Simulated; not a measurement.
**NiH2S2 (model structure) sheet: optical absorption**

Wanted: the polarisability per area and the absorbance of a NiH2S2 (model structure) sheet. The structure is a model built here, which may or may not match a known phase.

Method: DFT, PBE, plane-wave PAW, default files, scalar-relativistic, independent-particle optical response without local fields.

### 1. Starting point

The cell holds 5 atoms: 1 Ni, 2 S and 2 H. Its edges and angles: a = 3.849 Å, b = 3.849 Å, c = 33.557 Å, α = 90.0°, β = 90.0°, γ = 60.0°. All O replaced by S in a single layer of NiH2O2. Vacuum lies along c. The height across the vacuum is the one that the program set for its solve, not the one typed.

### 2. Relaxation

The structure was built or cut out here, so it is relaxed before any spectrum is computed.

This step: DFT, PBE, plane-wave PAW, default files, scalar-relativistic, relaxation.

input.yaml

```yaml
crystal:
  lattice:
    - [3.84862577, 0.0, 0.0]
    - [1.92346954, 3.33349446, 0.0]
    - [0.0, 0.0, 19.99636935]
  atoms:
    - { symbol: Ni, position: [0.3358932, 0.3325662, 0.5], spin: 1.0 }
    - { symbol: S, position: [0.0, 0.0, 0.56270918] }
    - { symbol: S, position: [0.6684594, 0.6684594, 0.43729082] }
    - { symbol: H, position: [0.98215451, 0.01435151, 0.62198681] }
    - { symbol: H, position: [0.65410789, 0.68630489, 0.37801319] }
  periodic: [true, true, false]
magnetization:
  spin_polarized: true
kpoints:
  mp_grid: { grid: [8, 8, 1] }
scf:
  occupations: { method: fermi_dirac, width: 0.05 }
hamiltonian:
  xc: pbe
  pseudopotentials: { kind: paw }
output:
  forces: true
  stress: true
relax:
  f_tol: 0.02
  max_steps: 50
  cell: {}
```

Run with:

```sh
$ dft run input.yaml --threads 4 --pin off --max-ram 8192MiB --backend cpu --events-out ev --progress --plain --runs-dir out
```

Numbers of over 12 decimals in the logs are rounded to 6 here.

The program printed:

```text
Warning: crystal.periodic: the lattice vector that does not repeat stood 0.000° off the slab's normal, 19.996 Å along it as the deck builds it. The run solves the slab on a vector along the normal, 33.557 Å long, with every atom where it was (on the deck's vector they left 15.12 Å outside them, and the widest stretch free of ions among them is 1.25 Å). A fractional position that the run reports is one of the run's ce [...]
crystal.periodic: the lattice vector that does not repeat stood 0.000° off the slab's normal, 19.996 Å along it as the deck builds it. The run solves the slab on a vector along the normal, 33.557 Å long, with every atom where it was (on the deck's vector they left 15.12 Å outside them, and the widest stretch free of ions among them is 1.25 Å). A fractional position that the run reports is one of the run's cell, which [...]
Engine: dft, x86_64-unknown-linux-gnu
Pseudopotentials: kind: paw
Pseudopotential: Ni, paw, valence charge 18, recommended cutoff 420 eV (normal), Ni.paw
Pseudopotential: S, paw, valence charge 6, recommended cutoff 420 eV (normal), S.paw
Pseudopotential: H, paw, valence charge 1, recommended cutoff 420 eV (normal), H.paw
Functional definition: PBE
  parameter kappa = 0.804
  parameter beta = 0.066725
  exchange = pbe_x(kappa = kappa, mu = beta*pi^2/3)
  correlation = pbe_c(beta = beta)
Crystal: 5 atoms, lattice volume = 430.517 Å³
Basis set: ecut = 420 eV, 8405 PW (Γ), exchange–correlation on 54×54×450 points (8 copies of the dense FFT grid, shifted against one another)
Bands: 22, of which v1, the nominal top of the filled ones, is band 16 counted from 1 (15 counted from 0)
Symmetry: 2 space group operations
Space group: C2 (ITA 5), of the structure as read, at distance tolerance 7.6e-5 Å
Magnetic group: BNS 5.13 (UNI 20), of the structure as read, at distance tolerance 7.6e-5 Å
k-points: 21 of 64 (time reversal used)
Non-local potential: Ni, projectors of the file, l = 0: 3, l = 1: 2, l = 2: 3, l = 3: 1
Non-local potential: S, projectors of the file, l = 0: 2, l = 1: 2, l = 2: 2
Non-local potential: H, projectors of the file, l = 0: 2, l = 1: 1
PAW form: soft (Blöchl's): semilocal exchange-correlation on the pseudo side does not see the compensation charge
PAW one-centre angular grid: Ni, 590 points (default); XC on 64 Gauss nodes
PAW one-centre angular grid: S, 110 points (default); XC on 64 Gauss nodes
PAW one-centre angular grid: H, 110 points (default); XC on 64 Gauss nodes
Initial density: superposition of atomic densities (neutral atoms: chi_scale 0, normalization atom)
Starting moments: Σ|m| = 1 μB on 1 of 5 sites
Initial wavefunctions: pseudopotential atomic-orbital guess
Functional: x = pbe(κ = 0.804, μ = 0.219515), c = pbe(β = 0.066725)
SCF iter   1: F=—  HF=-7674.314988 eV  |F-HF|=—  |Δ(HF+E_count)|=         —  Δρ=2.11e-2 (↑2.11e-2 ↓2.00e-2)  dr2=2.55e0  dr2_m=7.03e-1  M=1.746 μB ∫|m|=1.763 μB  β_m=0.30  ethr=3.10e-3  ⟨swp⟩=14.1  Hψ=7595  notcnv=0
Mixer restart at iter 1: flushing history
preconditioner: auto → LDOS  [metal: Δε(μ)=0.039 eV  Ē_g=9.545 eV  σ=0.050 eV  W_gap=0.19  n_scr=18 (ndim 8)  ℏωp=8.8 eV  f_vac=0.780  D(μ)=3.36/eV (n_scr^D=12)]
spin=Collinear: LDOS preconditioning applied to the charge; magnetization (m = ρ↑ − ρ↓) channel mixes plain (no charge-response kernel on spin).
SCF iter   2: F=—  HF=-7674.522107 eV  |F-HF|=—  |Δ(HF+E_count)|=   2.07e-1  Δρ=1.71e-2 (↑1.42e-2 ↓1.71e-2)  dr2=1.08e0  dr2_m=5.66e-1  M=1.909 μB ∫|m|=1.932 μB  β_m=0.64  ethr=3.10e-3  ⟨swp⟩=3.1  Hψ=1835  notcnv=0  defer=42
SCF iter   3: F=—  HF=-7674.816607 eV  |F-HF|=—  |Δ(HF+E_count)|=   2.95e-1  Δρ=3.03e-3 (↑2.78e-3 ↓3.03e-3)  dr2=9.61e-2  dr2_m=3.66e-3  M=1.998 μB ∫|m|=2.058 μB  β_m=0.59  ethr=3.10e-3  ⟨swp⟩=5.1  Hψ=2972  notcnv=0  defer=42
SCF iter   4: F=—  HF=-7674.797445 eV  |F-HF|=—  |Δ(HF+E_count)|=         —  Δρ=1.69e-3 (↑1.69e-3 ↓9.00e-4)  dr2=1.22e-2  dr2_m=4.30e-3  M=1.998 μB ∫|m|=2.070 μB  β_m=0.59  ethr=3.00e-4  ⟨swp⟩=3.9  Hψ=2244  notcnv=0  defer=42
SCF iter   5: F=—  HF=-7674.798336 eV  |F-HF|=—  |Δ(HF+E_count)|=   8.91e-4  Δρ=7.37e-4 (↑5.06e-4 ↓7.37e-4)  dr2=4.45e-3  dr2_m=4.97e-4  M=1.998 μB ∫|m|=2.073 μB  β_m=0.54  ethr=3.82e-5  ⟨swp⟩=3.3  Hψ=2156  notcnv=0  defer=42
SCF iter   6: F=—  HF=-7674.798603 eV  |F-HF|=—  |Δ(HF+E_count)|=   2.66e-4  Δρ=3.39e-4 (↑2.20e-4 ↓3.39e-4)  dr2=2.32e-4  dr2_m=2.15e-4  M=1.998 μB ∫|m|=2.077 μB  β_m=0.73  ethr=1.39e-5  ⟨swp⟩=2.4  Hψ=1565  notcnv=0  defer=42
SCF iter   7: F=—  HF=-7674.799437 eV  |F-HF|=—  |Δ(HF+E_count)|=   8.34e-4  Δρ=7.74e-5 (↑7.74e-5 ↓3.14e-5)  dr2=2.50e-5  dr2_m=1.00e-5  M=1.998 μB ∫|m|=2.082 μB  β_m=0.74  ethr=7.24e-7  ⟨swp⟩=3.7  Hψ=2114  notcnv=0  defer=43
SCF iter   8: F=—  HF=-7674.799336 eV  |F-HF|=—  |Δ(HF+E_count)|=   1.00e-4  Δρ=2.60e-5 (↑1.86e-5 ↓2.60e-5)  dr2=1.47e-6  dr2_m=1.76e-6  M=1.998 μB ∫|m|=2.084 μB  β_m=0.75  ethr=7.81e-8  ⟨swp⟩=2.4  Hψ=1602  notcnv=0  defer=43
SCF iter   9: F=—  HF=-7674.799338 eV  |F-HF|=—  |Δ(HF+E_count)|=   2.18e-6  Δρ=9.19e-6 (↑9.19e-6 ↓7.92e-6)  dr2=7.17e-7  dr2_m=1.12e-7  M=1.998 μB ∫|m|=2.084 μB  β_m=0.88  ethr=4.59e-9  ⟨swp⟩=3.3  Hψ=1905  notcnv=0  defer=42
SCF iter  10: F=—  HF=-7674.799340 eV  |F-HF|=—  |Δ(HF+E_count)|=   1.17e-6  Δρ=8.23e-7 (↑7.50e-7 ↓8.23e-7)  dr2=3.86e-9  dr2_m=1.55e-9  M=1.998 μB ∫|m|=2.084 μB  β_m=0.91  ethr=2.24e-9  ⟨swp⟩=2.3  Hψ=1518  notcnv=0  defer=42
SCF iter  11: F=-7674.799340 eV  HF=-7674.799340 eV  |F-HF|=7.13e-9  |Δ(HF+E_count)|=  4.55e-12  Δρ=2.35e-7 (↑1.57e-7 ↓2.35e-7)  dr2=5.35e-10  dr2_m=1.73e-11  M=1.998 μB ∫|m|=2.084 μB  ethr=1.21e-11  ⟨swp⟩=1.9  Hψ=3335  notcnv=0
SCF 1 converged in 11 iterations: F = -7674.799340 eV  dr2 = 5.35e-10
  greatest PAW one-centre occupation: 1.002 electrons in one spin orbital (limit 2), on the Ni atom at site 0 (counted from 0), in its partial waves of l = 1
relax step   1: F+E_penalty+E_count = -7674.79933960 eV  Δ(F+E_penalty+E_count) = +0.000e0 eV  max|allowed force component| = 7.478e0 eV/Å  Δτ_max = 0.0000 Å  P = -3.450 N/m  Ω = 430.517 Å³  fix = [c, alpha, beta]  reactions: c +0.000 N/m; alpha +0.000, beta +0.000 N/m/rad  (11 SCF iters, dr2 threshold 1.00e-7 eV, accepted)
Crystal: 5 atoms, lattice volume = 427.517 Å³
Basis set: ecut = 420 eV, 8321 PW (Γ), exchange–correlation on 54×54×450 points (8 copies of the dense FFT grid, shifted against one another)
Initial density: handed on by an earlier stage of this run
Starting moments: Σ|m| = 1 μB on 1 of 5 sites; this step starts from the density that it was given
Initial wavefunctions: those handed on with the density
[...]
relax step   6: F+E_penalty+E_count = -7676.01623521 eV  Δ(F+E_penalty+E_count) = -1.801e-3 eV  max|allowed force component| = 7.674e-2 eV/Å  Δτ_max = 0.0083 Å  P = -0.115 N/m  Ω = 396.441 Å³  energy of the carried Pulay correction = +3.777e-3 eV  fix = [c, alpha, beta]  reactions: c -0.000 N/m; alpha -0.000, beta -0.000 N/m/rad  (7 SCF iters, dr2 threshold 2.14e-7 eV, accepted)
[...]
relax step   7: F+E_penalty+E_count = -7676.01677826 eV  Δ(F+E_penalty+E_count) = -5.430e-4 eV  max|allowed force component| = 4.222e-3 eV/Å  Δτ_max = 0.0028 Å  P = -0.008 N/m  Ω = 395.128 Å³  energy of the carried Pulay correction = +3.929e-3 eV  fix = [c, alpha, beta]  reactions: c -0.000 N/m; alpha -0.000, beta -0.000 N/m/rad  (7 SCF iters, dr2 threshold 3.68e-7 eV, accepted)
Basis set: ecut = 420 eV, 7745 PW (Γ), exchange–correlation on 50×50×450 points (8 copies of the dense FFT grid, shifted against one another)
Initial wavefunctions: pseudopotential atomic-orbital guess (no wavefunctions were taken with the density)
iter 1 solved again at ethr=5.60e-7 eV; its pass at ethr=3.10e-3 eV (dr2=1.79e-4 eV) is discarded
SCF iter   1: F=—  HF=-7676.014043 eV  |F-HF|=—  |Δ(HF+E_count)|=         —  Δρ=9.23e-5 (↑3.52e-5 ↓9.23e-5)  dr2=3.37e-5  dr2_m=5.34e-6  M=1.972 μB ∫|m|=2.051 μB  β_m=0.65  ethr=5.60e-7  ⟨swp⟩=4.5  Hψ=9784  notcnv=0
preconditioner: auto → Resta (q_TF=auto, 1.795 Å⁻¹)  ε∞=2.0  [insulator: Δε(μ)=0.238 eV  Ē_g=8.997 eV  σ=0.050 eV  W_gap=0.83  n_scr=18 (ndim 8)  ℏωp=9.2 eV  f_vac=0.798  D(μ)=0.54/eV (n_scr^D=4)  ε∞_Penn≈2.0  vacuum switching on, ρ_ref=5.9e-3 e/Å³]
spin=Collinear: Resta preconditioning applied to the charge; magnetization (m = ρ↑ − ρ↓) channel mixes plain (no charge-response kernel on spin).
SCF iter   2: F=—  HF=-7676.014023 eV  |F-HF|=—  |Δ(HF+E_count)|=   1.91e-5  Δρ=3.77e-5 (↑3.77e-5 ↓2.33e-5)  dr2=8.65e-6  dr2_m=2.98e-7  M=1.972 μB ∫|m|=2.051 μB  β_m=0.47  ethr=1.05e-7  ⟨swp⟩=2.3  Hψ=1401  notcnv=0
SCF iter   3: F=—  HF=-7676.014033 eV  |F-HF|=—  |Δ(HF+E_count)|=   9.23e-6  Δρ=2.37e-5 (↑2.34e-5 ↓2.37e-5)  dr2=4.24e-6  dr2_m=9.53e-9  M=1.972 μB ∫|m|=2.051 μB  β_m=0.42  ethr=2.70e-8  ⟨swp⟩=2.7  Hψ=1752  notcnv=0
SCF iter   4: F=—  HF=-7676.014032 eV  |F-HF|=—  |Δ(HF+E_count)|=   5.49e-7  Δρ=1.27e-5 (↑5.94e-6 ↓1.27e-5)  dr2=5.44e-7  dr2_m=2.23e-7  M=1.971 μB ∫|m|=2.051 μB  β_m=0.71  ethr=1.33e-8  ⟨swp⟩=2.4  Hψ=1364  notcnv=0
SCF iter   5: F=—  HF=-7676.014036 eV  |F-HF|=—  |Δ(HF+E_count)|=   3.83e-6  Δρ=1.38e-5 (↑5.21e-6 ↓1.38e-5)  dr2=5.90e-7  dr2_m=3.01e-7  M=1.971 μB ∫|m|=2.051 μB  β_m=0.86  ethr=1.70e-9  ⟨swp⟩=3.0  Hψ=1676  notcnv=0
SCF iter   6: F=—  HF=-7676.014039 eV  |F-HF|=—  |Δ(HF+E_count)|=   2.75e-6  Δρ=3.22e-6 (↑3.22e-6 ↓2.66e-6)  dr2=2.45e-7  dr2_m=5.06e-10  M=1.971 μB ∫|m|=2.050 μB  β_m=0.78  ethr=1.70e-9  ⟨swp⟩=3.1  Hψ=1912  notcnv=0
SCF iter   7: F=—  HF=-7676.014039 eV  |F-HF|=—  |Δ(HF+E_count)|=   8.09e-8  Δρ=2.83e-6 (↑8.13e-7 ↓2.83e-6)  dr2=4.85e-8  dr2_m=4.36e-9  M=1.971 μB ∫|m|=2.050 μB  β_m=0.76  ethr=7.64e-10  ⟨swp⟩=2.1  Hψ=1462  notcnv=0
SCF iter   8: F=—  HF=-7676.014039 eV  |F-HF|=—  |Δ(HF+E_count)|=   4.62e-8  Δρ=3.58e-7 (↑9.72e-8 ↓3.58e-7)  dr2=7.01e-10  dr2_m=9.78e-11  M=1.971 μB ∫|m|=2.050 μB  β_m=0.87  ethr=1.52e-10  ⟨swp⟩=3.3  Hψ=1800  notcnv=0
SCF iter   9: F=—  HF=-7676.014039 eV  |F-HF|=—  |Δ(HF+E_count)|=   2.10e-9  Δρ=2.09e-8 (↑2.09e-8 ↓1.88e-8)  dr2=1.81e-12  dr2_m=2.27e-13  M=1.971 μB ∫|m|=2.050 μB  β_m=0.85  ethr=2.19e-12  ⟨swp⟩=2.9  Hψ=1881  notcnv=0
SCF iter  10: F=-7676.014039 eV  HF=-7676.014039 eV  |F-HF|=1.00e-11  |Δ(HF+E_count)|=  5.82e-11  Δρ=2.46e-8 (↑3.94e-9 ↓2.46e-8)  dr2=2.23e-12  dr2_m=4.66e-13  M=1.971 μB ∫|m|=2.050 μB  ethr=1.00e-12  ⟨swp⟩=5.7  Hψ=4691  notcnv=0
SCF 8 converged in 10 iterations: F = -7676.014039 eV  dr2 = 2.23e-12
  greatest PAW one-centre occupation: 1.001 electrons in one spin orbital (limit 2), on the Ni atom at site 0 (counted from 0), in its partial waves of l = 1
relax step   8: F+E_penalty+E_count = -7676.01403861 eV  Δ(F+E_penalty+E_count) = +2.740e-3 eV  max|allowed force component| = 5.551e-3 eV/Å  Δτ_max = 0.0000 Å  P = -0.032 N/m  Ω = 395.128 Å³  fix = [c, alpha, beta]  reactions: c -0.000 N/m; alpha -0.000, beta -0.000 N/m/rad  stress off target by 3.34e-2 N/m on what of the cell is left free  SCF on the basis re-selected at this cell (its energy is not comparable with the rows above)  (10 SCF iters)
basis re-selected at this cell: Δ(F+E_penalty+E_count) = +2.740e-3 eV, ΔP = -0.024 N/m vs the last step (what re-selecting the basis moved, of the pressure what is left beyond the Pulay correction that the steps carried, after the strain that the cell walked since its last selection, with what the two solves' SCF thresholds leave and, on support functions, any second-order correction that the steps lacked; it is no measure of the basis error at this ecutwfc). The dense FFT grid was sized anew with the basis: this SCF ran on 25×25×225 points, the steps before it on 27×27×225, so part of this shift can come from that change (see relax.cell in the input reference). [rest of the remark cut]
SCF converged after 10 iterations
Magnetization: 1.9708 μB (16.9854 up, 15.0146 down)
Absolute magnetization: 2.0500 μB (∫|ρ↑−ρ↓|, with the PAW one-centre terms)
Spin contamination: 0.0059 ħ² per cell (⟨S²⟩ above its minimum at these occupations)
Per-site moments (μB) at R_I (Å): [(1.310410, 0.994419), (0.059350, 0.560635), (0.059350, 0.560635), (0.00591645, 0.560635), (0.00591645, 0.560635)]
Free energy (F): -7676.014039 eV
Harris-Foulkes:  -7676.014039 eV  (|F-HF|=1.00e-11)
Internal energy: -7676.007929 eV  (E = F + TS)
E sigma→0 (E₀):  -7676.010984 eV
Entropy (-TS):   -0.006109 eV (-1.222 meV/atom)
Fermi energy:    -3.310000 eV
--- Per-component energies (eV) ---
  E_band       = -825.669425
  E_kinetic    = 519.352659
  E_local      = -61983.199675  (includes V_loc(G=0)·N_el)
  E_nonlocal   = 699.571021
  E_hartree    = 30391.408782
  E_xc         = -294.741236
  E_vxc        = -304.375650  (∫ρ·V_xc dr)
  E_paw        = -2833.711675  (= ΣΔE_a)
  E_vpaw       = -539.833373  (= ΣTr[D̂ρ^β])
  E_aug_tail   = -0.001806  (compensation charges beyond the density's cutoff)
  E_ewald      = 25825.314001
  E_smearing   = -0.006109  (= −TS)
  E_closure    = 0.000000  (closes the sum)
  Σ components = -7676.014039   (vs F -7676.014039, Δ=0.00e0)
--- Forces (eV/Å), atoms counted from 1 ---
  atom   1  Ni    -0.00005888     0.00010196     0.00000000
  atom   2  S      0.00009010     0.00003927    -0.00526333
  atom   3  S     -0.00007904    -0.00005841     0.00526333
  atom   4  H     -0.00006611    -0.00009337     0.00555068
  atom   5  H      0.00011391     0.00001060    -0.00555068
  max |Σ_I F_I| component: 4.35e-8 eV/Å
--- 2D stress c σ (N/m, compression-positive) ---
       -0.032939      -0.000846       0.000000
       -0.000846      -0.031963       0.000000
        0.000000       0.000000      -0.000000
  P = ½ c Tr σ = -0.0325 N/m
--- Relaxed structure (7 steps of the walk, 7 accepted, 1 SCFs on fresh bases) ---
  F+E_penalty+E_count = -7676.01403861 eV   max|allowed force component| = 5.551e-3 eV/Å   (the final SCF, on the basis selected at the relaxed cell)
  cell:  # Å, volume = 395.1282 Å³
    - [3.687359, 0.000530482, 0]
    - [1.843331, 3.193547, 0]
    - [0, 0, 33.557173]
  atoms:
    - { symbol: Ni, position: [0.328142, 0.340318, 0.297945] }
    - { symbol: S, position: [-0.00519753, 0.00699467, 0.331654] }
    - { symbol: S, position: [0.661465, 0.673657, 0.264235] }
    - { symbol: H, position: [0.994784, 0.00703703, 0.372156] }
    - { symbol: H, position: [0.661422, 0.673676, 0.223734] }
```

Elapsed: 74 s, on 4 threads of Intel Xeon Platinum 8259CL at 2.50GHz (Skylake/Cascade Lake), shared host; peak memory 0.96 GiB.

With the open boundary the program solves in a cell lengthened to 33.6 Å along the normal; volumes below are of that cell.

Step by step:

| step | energy less that of the first step (eV) | largest force component (eV/Å) | volume (Å³) |
| --- | --- | --- | --- |
| 1 | 0.0000 | 7.4779 | 430.52 |
| 2 | -0.9239 | 2.5117 | 427.52 |
| 3 | -1.1671 | 0.5073 | 412.28 |
| 4 | -1.1981 | 0.3353 | 404.86 |
| 5 | -1.2151 | 0.0256 | 399.38 |
| 6 | -1.2169 | 0.0767 | 396.44 |
| 7 | -1.2174 | 0.0042 | 395.13 |
| 8* | -1.2147 | 0.0056 | 395.13 |

Relaxation steps marked * repeat the geometry before them on a plane-wave basis chosen anew for their cell, so energy and pressure can jump there.

The run keeps the 2 symmetry operations that it works with, so distortions that break them were not tested.

```
cell as run  before  after  change
      a (Å)   3.849  3.687  -4.2 %
      b (Å)   3.849  3.687  -4.2 %
      γ (°)   60.01  60.00  -0.0 %
```

The atoms that moved most (Å, along periodic axes as changes of fractional coordinates times the final cell, across vacuum about the mean position):

```csv
atom,dx,dy,dz,length
S2,-0.006,0.022,-0.123,0.125
S3,-0.016,0.017,0.123,0.125
H4,0.033,-0.023,0.051,0.065
H5,0.004,-0.040,-0.051,0.065
Ni1,-0.014,0.025,0.000,0.029
```

Final coordinates:

```xyz
5
Lattice="3.6874 0.0005 0.0000 1.8433 3.1935 0.0000 0.0000 0.0000 33.5572" Properties=species:S:1:pos:R:3
Ni    1.8373    1.0870    9.9982
S    -0.0063    0.0223   11.1294
S     3.6808    2.1517    8.8670
H     3.6811    0.0230   12.4885
H     3.6807    2.1518    7.5079
```

The relaxation ends with a largest force component of 0.0056 eV/Å.

[end of part 1 of 2]

[Logs are printed without paths, hosts, clocks, repeated set-up lines and the standing remarks that a program may print on its own settings, such as how far it seeks lower states.]

[Hosts, paths, dates, database ids (printed as entryN), source tags and the programs' standing remarks are cut or masked in the printed files.]
